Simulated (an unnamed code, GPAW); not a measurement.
# Polarisability and absorbance of two-dimensional CdF2 (model structure), part 2 of 2

Aim: how much light one layer of CdF2 (model structure) absorbs, and at which energies. The cell was made here by substitution or stacking, whether or not such a phase is known. The cell is first relaxed with the unnamed code.

GPAW 26.7.0; DFT, PBE, plane-wave PAW (GPAW data sets), scalar-relativistic, RPA, optical limit.

So far: The starting structure; Relaxation.

### Step 3. Ground state

The self-consistent density comes first; it also tells whether there is a gap, which decides the occupations and the need for a Drude term.

This step: DFT, PBE, plane-wave PAW (GPAW data sets), scalar-relativistic, ground state (GPAW 26.7.0).

The cell differs from the one that the last finished run ended in (c 28.265 → 18.910 Å).

gs.py

```python
from ase import Atoms
from ase.dft.bandgap import bandgap
from gpaw import GPAW, PW, FermiDirac

atoms = Atoms(['Cd', 'F', 'F'],
              cell=[[3.553197547471, -0.000000003511, 0.000000000000],
                    [1.776598776776, 3.077159339019, 0.000000000000],
                    [0.000000000000, 0.000000000000, 18.910000000000]],
              scaled_positions=[[0.666666666667, 0.666666666667, 0.500000000000],
                                [1.000000000000, 0.000000000000, 0.552579603500],
                                [0.333333333333, 0.333333333333, 0.447420396500]],
              pbc=[True, True, False])
atoms.calc = GPAW(mode=PW(500), xc='PBE', kpts={'size': (7, 7, 1), 'gamma': True},
                  occupations=FermiDirac(0.05), maxiter=150, txt='gs.txt')
print('energy (eV)', atoms.get_potential_energy())
print('Fermi level (eV)', atoms.calc.get_fermi_level())
print('valence electrons', atoms.calc.get_number_of_electrons())
print('gap (eV)', bandgap(atoms.calc, output=None)[0])
print('direct gap (eV)', bandgap(atoms.calc, direct=True, output=None)[0])
atoms.calc.write('gs.gpw')
```

On the command line:

```console
OMP_NUM_THREADS=1 python gs.py
```

Numbers of over 12 decimals in the logs are rounded to 6 here.

The program printed:

```text
__  _  _
 | _ |_)|_||  |
 |__||  | ||/\| - 26.7.0

Versions:
  Python: 3.12.14
  ASE:    3.29.0
  Numpy:  2.5.5
  Scipy:  1.18.1
  Libxc:  7.0.0

Input parameters:
  mode=PW(ecut=500.0),
  kpts=MonkhorstPack(size=(7, 7, 1), gamma=True),
  maxiter=150,
  occupations=Occupations(name='fermi-dirac', width=0.05, fixmagmom=False),
  xc=XC(name='PBE')

Diagonalizing LCAO Hamiltonian
Converting LCAO to pw mode

           F Cd

        F

Atoms  # Å, Bohr magnetons
|   | symbol |        x |         y |         z |    initial magnetic moments |
| 0 |     Cd | 3.553198 |  2.051440 |  9.455000 | ( 0.0000,  0.0000,  0.0000) |
| 1 |      F | 3.553198 | -0.000000 | 10.449280 | ( 0.0000,  0.0000,  0.0000) |
| 2 |      F | 1.776599 |  1.025720 |  8.460720 | ( 0.0000,  0.0000,  0.0000) |

Unit cell  # Å
| periodic |        x |         y |         z |   lengths |    angles |
|      yes | 3.553198 | -0.000000 |  0.000000 |  3.553198 | 90.000000 |
|      yes | 1.776599 |  3.077159 |  0.000000 |  3.553198 | 90.000000 |
|       no | 0.000000 |  0.000000 | 18.910000 | 18.910000 | 60.000000 |

Number of symmetries: 6
Symmetry operations  # r_c * U_cc + t_c -> r_c
|   | kind |            matrix            |
| 0 |  E   |  1, 0, 0,  0, 1, 0,  0, 0, 1 |
| 1 |  σ   |  1,-1, 0,  0,-1, 0,  0, 0, 1 |
| 2 |  σ   |  0, 1, 0,  1, 0, 0,  0, 0, 1 |
| 3 |  C3  |  0,-1, 0,  1,-1, 0,  0, 0, 1 |
| 4 |  C3  | -1, 1, 0, -1, 0, 0,  0, 0, 1 |
| 5 |  σ   | -1, 0, 0, -1, 1, 0,  0, 0, 1 |

BZ-sampling:
  Number of BZ points: 49
  Number of IBZ points: 8

  Monkhorst-Pack size: [7, 7, 1]
  Monkhorst-Pack shift: [0, 0, 0]

K-points  # in reciprocal-cell coordinates
|   |                                coordinates |     weight |
| 0 | (  0.00000000,   0.00000000,   0.00000000) | 0.02040816 |
| 1 | (  0.14285714,   0.14285714,   0.00000000) | 0.12244898 |
| 2 | (  0.28571429,   0.14285714,   0.00000000) | 0.12244898 |
| 3 | (  0.28571429,   0.28571429,   0.00000000) | 0.12244898 |
| 4 | (  0.42857143,  -0.28571429,   0.00000000) | 0.12244898 |
| 5 | (  0.42857143,  -0.14285714,   0.00000000) | 0.12244898 |
| 6 | (  0.42857143,   0.28571429,   0.00000000) | 0.24489796 |
| 7 | (  0.42857143,   0.42857143,   0.00000000) | 0.12244898 |

Plane wave coefficients: 5313
Cutoff: 500.0 eV

Spin-components: 1 (collinear spins)
Bands:           17
Projectors:      16
Spin-degeneracy: 2
Datatype:        complex128

Parallelization:
  kpt:    1
  domain: 1
  band:   1

Density:
  Valence electrons: 26.0
  Components: 1
  Grid points: [20 20 98]
  Charge: 0.0  # |e|

Potential:
  Grid points: [20 20 98]

species:
  Cd:
    name:    Cadmium
    id:
    Z:       48.0
    valence: 12
    core:    36
    charge:  0.0  # [|e|]
    compensation charges:
      type: gauss
      rc: 0.38  # [Å]
      lmax: 2
    cutoffs:
      filter: 2.12  # [Å]
      core: 2.62  # [Å]
    projectors
    | kind |    occ | energy [eV] | rcut [Å] |
    |   5s |  2.000 |      -5.655 |    1.191 |
    |   5p |  0.000 |      -1.186 |    1.228 |
    |   4d | 10.000 |     -11.739 |    1.164 |
    |    s |        |      21.556 |    1.191 |
    |    p |        |      26.026 |    1.228 |
    |    d |        |      15.473 |    1.164 |

    Using partial waves for Cd as LCAO basis

  F:
    name:    Fluorine
    id:
    Z:       9.0
    valence: 7
    core:    2
    charge:  0.0  # [|e|]
    compensation charges:
      type: gauss
      rc: 0.20  # [Å]
      lmax: 2
    cutoffs:
      filter: 1.14  # [Å]
      core: 0.74  # [Å]
    projectors
    | kind |    occ | energy [eV] | rcut [Å] |
    |   2s |  2.000 |     -29.898 |    0.635 |
    |   2p |  5.000 |     -11.110 |    0.635 |
    |    s |        |      -2.687 |    0.635 |
    |    p |        |      16.102 |    0.635 |
    |    d |        |       0.000 |    0.635 |

    Using partial waves for F as LCAO basis

Reference energy: -157601.279907  # eV

eigensolver:
  PPCG
  Converge bands: occupied
  niter=2

density mixing:
  MSR1-Mixer
  Pratt-step length: 0.05
  Maximum mixing coefficient: 0.75
  Old densities: 10
  SVD Regularization: 0.005
  Good broyden scale: 1.0
  Trust region scale: 1.0
  Backstep threshold: 4.0
  History deletion threshold: 6.0
  Fourier metric: weight=20.0, sigma=0.015

occupation numbers:
  Fermi-Dirac:
    width: 0.0500  # eV

poisson solver:
  ecut: 4000.0  # eV

xc functional:
  name: PBE with 2 nearest neighbor stencil

convergence criteria:
- Maximum [total energy] change in last 3 cyles: 0.0005 eV / valence electron
- Maximum integral of absolute [dens]ity change: 0.0001 electrons / valence electron
- Maximum integral of absolute [eigenst]ate change: 4e-08 eV^2 / valence electron
maximum number of iterations: 150

SCF iterations
|iter     |      energy | eigst |  dens |
|iter:   1||  -12.342121 | -0.74 |       |
|iter:   2||  -11.884734 | -1.96 | -1.03 |
|iter:   3||  -10.611492 | -0.43 | -1.07 |
|iter:   4||  -10.594083 | -2.65 | -1.51 |
|iter:   5||  -10.590005 | -3.09 | -1.81 |
|iter:   6||  -10.590093c| -4.70 | -2.87 |
|iter:   7||  -10.590134c| -5.83 | -3.22 |
|iter:   8||  -10.590135c| -7.08 | -3.92 |
|iter:   9||  -10.590135c| -7.76c| -4.84c|

Converged in 9 steps
Energy contributions relative to reference atoms: (reference = -157601.279907)

Energy contributions:
  Kinetic:          32.280828
  Coulomb:         -29.369356
  Zero:              0.440487
  External:          0.000000
  Xc:              -13.942094
  Entropy:          -0.000000
  Spinorbit:         0.000000
  ----------------------------
  Free energy:     -10.590135
  Extrapolated:    -10.590135

dipole moment: (-13.650323, -7.881017, -0.000027)  # |e|*Ang

Fermi level: -5.258
Eigenvalues  # (at kpt = [0.000, 0.000, 0.000])
| band index |      eig [eV] | occ [0-2] |
|          0 |       -26.983 |     2.000 |
|        ... |               |           |
|          5 |       -11.168 |     2.000 |
|          6 |       -11.168 |     2.000 |
|          7 |        -8.323 |     2.000 |
|          8 |        -7.957 |     2.000 |
|          9 |        -7.957 |     2.000 |
|         10 |        -7.608 |     2.000 |
|         11 |        -6.764 |     2.000 |
|         12 |        -6.764 |     2.000 |
|         13 |        -2.939 |     0.000 |
|         14 |         0.444 |     0.000 |
|         15 |         1.746 |     0.000 |
|         16 |         2.356 |     0.000 |

Gap: 3.824 eV
Transition (v -> c):
  (s=0, k=0, n=12, [0.00, 0.00, 0.00]) -> (s=0, k=0, n=13, [0.00, 0.00, 0.00])
No difference between direct/indirect transitions
vacuum-level: 1.999  # V

--- standard output ---
energy (eV) -10.590135
Fermi level (eV) -5.258116
valence electrons 26.0
gap (eV) 3.824448
direct gap (eV) 3.824448
```

Read-outs, printed or worked out from the files:

| Item | Value |
| --- | --- |
| energy | -10.59 eV |
| Fermi energy | -5.258 eV |
| gap on the k-mesh | 3.824 eV |
| direct gap on the mesh | 3.824 eV |
| electrons | 26 |

There is a gap, 3.82 eV on this mesh (points off the mesh can give less), so no carriers' term is needed.

### Step 4. Bands for the response

The response needs many more empty bands than the density does.

This step: DFT, PBE, plane-wave PAW (GPAW data sets), scalar-relativistic, bands at fixed density (GPAW 26.7.0).

nscf.py

```python
from ase.dft.bandgap import bandgap
from gpaw import GPAW, FermiDirac

calc = GPAW('gs.gpw').fixed_density(kpts={'size': (24, 24, 1), 'gamma': True}, nbands=55, convergence={'bands': 49},
                                    occupations=FermiDirac(0.001), txt='nscf.txt')
print('gap (eV)', bandgap(calc, output=None)[0])
print('direct gap (eV)', bandgap(calc, direct=True, output=None)[0])
print('top band over the Fermi level (eV)', min(calc.get_eigenvalues(kpt=k)[48] for k in range(len(calc.get_ibz_k_points()))) - calc.get_fermi_level())
calc.write('full.gpw', mode='all')
```

On the command line:

```console
OMP_NUM_THREADS=1 python nscf.py
```

The program printed:

```text
Diagonalizing LCAO Hamiltonian
Converting LCAO to pw mode
convergence criteria:
- Maximum integral of absolute [eigenst]ate change: 4e-08 eV^2 / valence electron
maximum number of iterations: 150

SCF iterations
|iter     |      energy | eigst |  dens |
|iter:   1||             | +3.53 |       |
|iter:   2||             | +2.13 |       |
|iter:   3||             | +1.13 |       |
|iter:   4||             | -0.02 |       |
|iter:   5||             | -1.03 |       |
|iter:   6||             | -1.83 |       |
|iter:   7||             | -2.59 |       |
|iter:   8||             | -3.31 |       |
|iter:   9||             | -4.01 |       |
|iter:  10||             | -4.63 |       |
|iter:  11||             | -5.27 |       |
|iter:  12||             | -5.92 |       |
|iter:  13||             | -6.53 |       |
|iter:  14||             | -7.05 |       |
|iter:  15||             | -7.59c|       |
SCF steps: 15
  __  _  _
 | _ |_)|_||  |
 |__||  | ||/\| - 26.7.0

Versions:
  Python: 3.12.14
  ASE:    3.29.0
  Numpy:  2.5.5
  Scipy:  1.18.1
  Libxc:  7.0.0

Input parameters:
  mode=PW(ecut=500.0),
  convergence={'bands': 49},
  gpts=array([20, 20, 98]),
  kpts=MonkhorstPack(size=(24, 24, 1), gamma=True),
  maxiter=150,
  nbands=55,
  occupations=Occupations(name='fermi-dirac', width=0.001, fixmagmom=False),
  parallel={},
  xc=XC(name='PBE')

--- standard output ---
gap (eV) 3.824448
direct gap (eV) 3.824448
top band over the Fermi level (eV) 21.959910
```

### Step 5. Dielectric function, RPA

Local fields let the induced charge screen the field inside the cell, which as a rule lowers ε, most along directions where the density is uneven.

This step: DFT, PBE, plane-wave PAW (GPAW data sets), scalar-relativistic, RPA, optical limit (GPAW 26.7.0).

df.py

```python
from gpaw.response.df import DielectricFunction

df = DielectricFunction('full.gpw', frequencies={'type': 'nonlinear', 'domega0': 0.03, 'omega2': 8},
                        ecut=50,
                        eta=0.2,
                        nbands=49,
                        truncation='2D',
                        txt='df.txt')
for direction in ['x', 'z']:
    df.get_polarizability(xc='RPA', direction=direction, filename=f'df_{direction}.csv')
```

On the command line:

```console
OMP_NUM_THREADS=1 python df.py
```

The program printed:

```text
Using integrator: PointIntegrator
NonLinearFrequencyDescriptor(from 0.000 to 46.201 eV, 455 points)
Nonperiodic BCs:  [False False  True]
Using integrator: PointIntegrator
NonLinearFrequencyDescriptor(from 0.000 to 46.201 eV, 455 points)
Nonperiodic BCs:  [False False  True]

Calculating chi0 body with:
    Ground state adapter containing:
    Number of spins: 1
    Number of kpoints: 576
    Number of irreducible kpoints: 61
    Number of completely occupied states: 13
    Number of partially occupied states: 13

    Linear response parametrization:
    q_c: [0.0, 0.0, 0.0]
    Number of frequency points: 455
    Planewave cutoff: 50.0
    Number of bands: 49
    Number of planewaves: 165
    Broadening (eta): 0.2

Integrating chi0 body.

Symmetries of q_c:
    Direct symmetries (Uq -> q): 6
    Indirect symmetries (TUq -> q): 6
In total 12 allowed symmetries.

61 groups of equivalent kpoints. 89.409722% reduction.

Integral kind: spectral function

Calculating chi0 optical extensions with:
    Ground state adapter containing:
    Number of spins: 1
    Number of kpoints: 576
    Number of irreducible kpoints: 61
    Number of completely occupied states: 13
    Number of partially occupied states: 13

    Linear response parametrization:
    Number of frequency points: 455
    Planewave cutoff: 50.0
    Number of bands: 49
    Number of planewaves: 165
    Broadening (eta): 0.2
Integrating chi0 head and wings.

Symmetries of q_c:
    Direct symmetries (Uq -> q): 6
    Indirect symmetries (TUq -> q): 6
In total 12 allowed symmetries.

61 groups of equivalent kpoints. 89.409722% reduction.

Integral kind: spectral function wings
```

This step gave:

```
static polarisability along x : 0.4950 Å
strongest absorbance peak     : 9.444 eV
peak absorbance               : 5.676 %
```

Some rows of df_x.csv (energy; Re and Im without local fields; Re and Im with them):

```text
0.000000, 0.509194, 0.000000, 0.494951, 0.000000
0.555532, 0.511587, 0.001744, 0.497264, 0.001685
1.143969, 0.519603, 0.003779, 0.505008, 0.003651
1.768324, 0.535297, 0.006451, 0.520169, 0.006231
2.431988, 0.562794, 0.010546, 0.546727, 0.010184
3.138794, 0.611798, 0.018546, 0.594045, 0.017908
3.893091, 0.712160, 0.049965, 0.690909, 0.048421
4.699832, 0.898635, 0.198117, 0.868349, 0.190157
5.564682, 0.605123, 0.606292, 0.593828, 0.585888
6.494155, 0.435002, 0.493124, 0.424053, 0.480260
7.495775, 0.424325, 0.541446, 0.411779, 0.523515
8.578281, 0.435169, 0.559806, 0.430504, 0.531962
9.751884, -0.163298, 0.673691, -0.184308, 0.704214
11.028587, 0.106222, 0.356689, 0.079231, 0.344883
12.422601, 0.024856, 0.471123, 0.011696, 0.442441
13.950874, 0.035543, 0.442162, 0.035878, 0.397659
15.633783, -0.222377, 0.453770, -0.185784, 0.438045
17.496047, -0.160701, 0.266725, -0.143478, 0.258348
19.567954, -0.166403, 0.255685, -0.128930, 0.258911
```

Values under the direct gap are tails of Lorentzian lines. Absorbance of the free sheet, E ∥ x against photon energy; read off at these points:

photon energy (eV), absorbance of the free sheet, E ∥ x (%) and a bar:
```
     0.50       0.00 
     1.00       0.00 
     1.50       0.00 
     2.00       0.01 
     2.50       0.02 
     3.00       0.03 
     3.50       0.06 
     4.00       0.15 #
     4.50       0.38 ##
     5.00       1.31 #######
     5.50       2.03 ###########
     6.00       2.02 ###########
     6.50       1.94 ##########
     7.00       1.97 ##########
     7.50       2.44 #############
     8.00       2.46 #############
     8.50       2.74 ##############
     9.00       3.77 ####################
     9.42       5.66 ##############################
     9.50       5.59 ##############################
    10.00       3.05 ################
    10.50       2.49 #############
    11.00       2.37 #############
    11.50       2.93 ################
    12.00       3.58 ###################
    12.18       3.63 ###################
    12.50       3.27 #################
    13.00       3.50 ###################
    13.17       3.68 ####################
    13.50       3.23 #################
    14.00       3.40 ##################
    14.50       3.95 #####################
    15.00       5.45 #############################
    15.50       4.44 ########################
    16.00       3.86 ####################
    16.50       3.26 #################
    17.00       2.91 ###############
    17.50       2.80 ###############
    18.00       2.83 ###############
    18.50       2.69 ##############
    19.00       2.70 ##############
    19.50       3.17 #################
    20.00       2.80 ###############
    20.50       2.82 ###############
    21.00       3.09 ################
    21.50       2.83 ###############
```

The Im polarisability per area has structure finer than the step of the table below, so its rows give means over 0.5 eV, whole bins alone (the curve runs from 0 to 21.9 eV). Peaks (eV: height): E ∥ x 5.42: 0.599, 9.42: 1.00, 14.96: 0.609; E ∥ z 10.88: 0.104, 17.72: 0.228, 21.48: 0.301.

Values under the direct gap are tails of Lorentzian lines. Table of Im polarisability per area by photon energy; means over each step:

| photon energy (eV) | E ∥ x (Å) | E ∥ z (Å) |
| --- | --- | --- |
| 0.5 | 0.00152 | 1.7e-4 |
| 1.0 | 0.00315 | 3.5e-4 |
| 1.5 | 0.00505 | 5.4e-4 |
| 2.0 | 0.00745 | 7.8e-4 |
| 2.5 | 0.0108 | 0.00107 |
| 3.0 | 0.0160 | 0.00148 |
| 3.5 | 0.0268 | 0.00214 |
| 4.0 | 0.0611 | 0.00361 |
| 4.5 | 0.139 | 0.0102 |
| 5.0 | 0.411 | 0.0278 |
| 5.5 | 0.587 | 0.0372 |
| 6.0 | 0.533 | 0.0417 |
| 6.5 | 0.476 | 0.0431 |
| 7.0 | 0.460 | 0.0421 |
| 7.5 | 0.518 | 0.0377 |
| 8.0 | 0.501 | 0.0300 |
| 8.5 | 0.525 | 0.0318 |
| 9.0 | 0.707 | 0.0340 |
| 9.5 | 0.913 | 0.0483 |
| 10.0 | 0.517 | 0.0762 |
| 10.5 | 0.389 | 0.0876 |
| 11.0 | 0.354 | 0.0961 |
| 11.5 | 0.414 | 0.0659 |
| 12.0 | 0.482 | 0.0718 |
| 12.5 | 0.431 | 0.0927 |
| 13.0 | 0.431 | 0.0922 |
| 13.5 | 0.400 | 0.0963 |
| 14.0 | 0.394 | 0.102 |
| 14.5 | 0.454 | 0.0901 |
| 15.0 | 0.580 | 0.104 |
| 15.5 | 0.472 | 0.150 |
| 16.0 | 0.395 | 0.173 |
| 16.5 | 0.326 | 0.170 |
| 17.0 | 0.278 | 0.181 |
| 17.5 | 0.260 | 0.213 |
| 18.0 | 0.253 | 0.221 |
| 18.5 | 0.237 | 0.210 |
| 19.0 | 0.234 | 0.193 |
| 19.5 | 0.256 | 0.197 |
| 20.0 | 0.229 | 0.242 |
| 20.5 | 0.224 | 0.251 |
| 21.0 | 0.233 | 0.262 |
| 21.5 | 0.212 | 0.296 |

Table of Re polarisability per area by photon energy:

| photon energy (eV) | E ∥ x (Å) | E ∥ z (Å) |
| --- | --- | --- |
| 0 | 0.495 | 0.164 |
| 1 | 0.503 | 0.165 |
| 2 | 0.528 | 0.168 |
| 3 | 0.583 | 0.173 |
| 4 | 0.709 | 0.184 |
| 5 | 0.943 | 0.198 |
| 6 | 0.477 | 0.184 |
| 7 | 0.449 | 0.175 |
| 8 | 0.376 | 0.177 |
| 9 | 0.485 | 0.199 |
| 10 | -0.135 | 0.211 |
| 11 | 0.0729 | 0.174 |
| 12 | 0.0883 | 0.207 |
| 13 | 0.0695 | 0.195 |
| 14 | 0.0373 | 0.192 |
| 15 | -0.0463 | 0.235 |
| 16 | -0.177 | 0.214 |
| 17 | -0.161 | 0.213 |
| 18 | -0.129 | 0.168 |
| 19 | -0.102 | 0.157 |
| 20 | -0.123 | 0.179 |
| 21 | -0.128 | 0.170 |

### Step 6. What came out

```yaml
static_polarisability_along_x: 0.495 Å
strongest_absorbance_peak: 9.44 eV
peak_absorbance: 5.68 %
```

**Reading.** At this level (PBE, RPA) the CdF2 sheet has a static in-plane polarisability of 0.49 Å and absorbs 0.0 % of green light at normal incidence. In the base run the highest peak of the absorbance is 5.7 % of normally incident light, at 9.44 eV (E ∥ x, up to 22 eV). On the mesh the gap is 3.82 eV and the least direct gap 3.82 eV. Excitons and phonon-assisted transitions are missing; PBE gaps are as a rule too small, which pulls the onset down and the polarisability up. The sum runs over mesh points, so small or evenly spaced maxima can still be ripples of the mesh. The curves end at 22 eV, about where the summed bands run out. GPAW gives the polarisability directly, with the Coulomb interaction cut off across the sheet. In this version of GPAW the matrix elements of the optical limit are incomplete, which can lower ε − 1 by up to a tenth where first-row anions or d states rule, and shift it by more in d metals.

[Machine, clock and banner lines and Python warnings are left out of the logs.]

[Logs are printed without paths, hosts, clocks, repeated set-up lines and the standing remarks that a program may print on its own settings, such as how far it seeks lower states.]

[Hosts, paths, dates, database ids (printed as entryN), source tags and the programs' standing remarks are cut or masked in the printed files.]
